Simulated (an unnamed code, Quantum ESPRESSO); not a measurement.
# ErP: vibrational entropy S against temperature, fitted and tested on a withheld row

System: ErP, 1 Er and 1 P in the cell, space group Fm-3m. Cell as run: a = 3.900, b = 3.900, c = 3.900 Å, angles 60.0, 60.0, 60.0°, 2 atoms.

Method: DFT PBEsol, scalar-relativistic, plane waves, PseudoDojo norm-conserving, 4f in core pseudopotentials (Quantum ESPRESSO 7.5). Settings shared by all rows: cutoff 44 Ry, 12×12×12 k-mesh, Marzari-Vanderbilt occupations, smearing width 0.02 Ry, 4×4×4 q-mesh, acoustic sum rule “crystal”, DOS mesh 14×14×14. The files freeze the 4f shell of Er into the core, so its moment is left out. These are harmonic frequencies at zero temperature: anharmonic shifts and linewidths and thermal expansion are left out. Spin-orbit coupling is left out, which can matter for the heavy elements here. The 4f electrons are frozen in the core as for a trivalent ion, in files made for PBE, so their moments and any magnetic order are left out. The relaxation ran at 44 Ry, under the 56 Ry recommended for these files; the stress of so short a basis can leave the cell about one per cent too small. The cutoff lies under the value recommended for these files.

Harmonic thermodynamic functions per atom, summed over the density of states scaled to three modes an atom; melting is ignored.

The table, with one value held back:

```tsv
temperature (K)	vibrational entropy S (J/mol-atom/K)
0	0.00
50	2.96
100	9.91
200	22.16
300	31.06
400	37.79
500	43.14
600	?
700	51.35
800	54.63
900	57.54
1000	60.14
```

Q: Choose a law, fit it, and give the withheld vibrational entropy S (temperature = 600 K).

**Law.** At high temperature the harmonic entropy is S = 3R [ln(T/θ₀) + 1] + b/T², with kθ₀ the geometric mean of ħω, so S − 3R ln T is a straight line in 1/T² (3R = 24.943 J/(mol K), T in K). Only rows from 300 K up are used. In symbols, S − 3R ln T = c0 + c1 (10⁴/T²), with vibrational entropy S in J/mol-atom/K.

**Fit.** Least squares on 7 rows: the means are 0.0388556 for 10⁴/T² and -111.886 for S − 3R ln T; the sums about the means are Sxx = 0.00819644 and Sxy = 0.076998. So c1 = Sxy/Sxx = 9.3941 and c0 = -111.886 − c1 × 0.0388556 = -112.251.

```tsv
temperature (K)	10⁴/T²	S − 3R ln T	computed	fit	computed − fit
300	0.11111	-111.2117	31.06	31.065	-0.005
400	0.0625	-111.6575	37.79	37.784	0.006
500	0.04	-111.8735	43.14	43.138	0.002
700	0.020408	-112.0562	51.35	51.347	0.003
800	0.015625	-112.1069	54.63	54.633	-0.003
900	0.012346	-112.1349	57.54	57.540	0.000
1000	0.01	-112.1629	60.14	60.146	-0.006
```

The intercept is 3R (1 − ln θ₀), so θ₀ = exp(1 − c0/3R) = 245 K, or 170 cm⁻¹.

**Prediction.** At temperature = 600 K, 10⁴/T² = 0.027778, the fit gives S − 3R ln T = -111.9901, so the law predicts 47.571 J/mol-atom/K. The computed value is 47.57 J/mol-atom/K, within one unit of its last digit of the prediction. The row lies between fitted rows, so this is an interpolation.

Wall times in the study that this comes from, which may hold more runs than are used here (PBEsol, ErP, 2 atoms, k-mesh 12×12×12, cutoff 44 Ry, q-mesh 4×4×4), on shared hosts:

| program | run | hardware | wall time |
| --- | --- | --- | --- |
| Quantum ESPRESSO's ph.x | phonons by linear response | 4 MPI ranks of Arm Neoverse V2 | 32 min |
| Quantum ESPRESSO's matdyn.x | phonon density of states, Eliashberg function | 1 thread of Arm Neoverse V2 | 10 s |

Each time is that of one step. Some steps read the files of earlier runs, which need not all be listed here.

[Host names and launcher messages were left out of these logs when they were recorded.]

[Logs are printed without paths, hosts, clocks, repeated set-up lines and the standing remarks that a program may print on its own settings, such as how far it seeks lower states.]

[Hosts, paths, dates, database ids (printed as entryN), source tags and the programs' standing remarks are cut or masked in the printed files.]
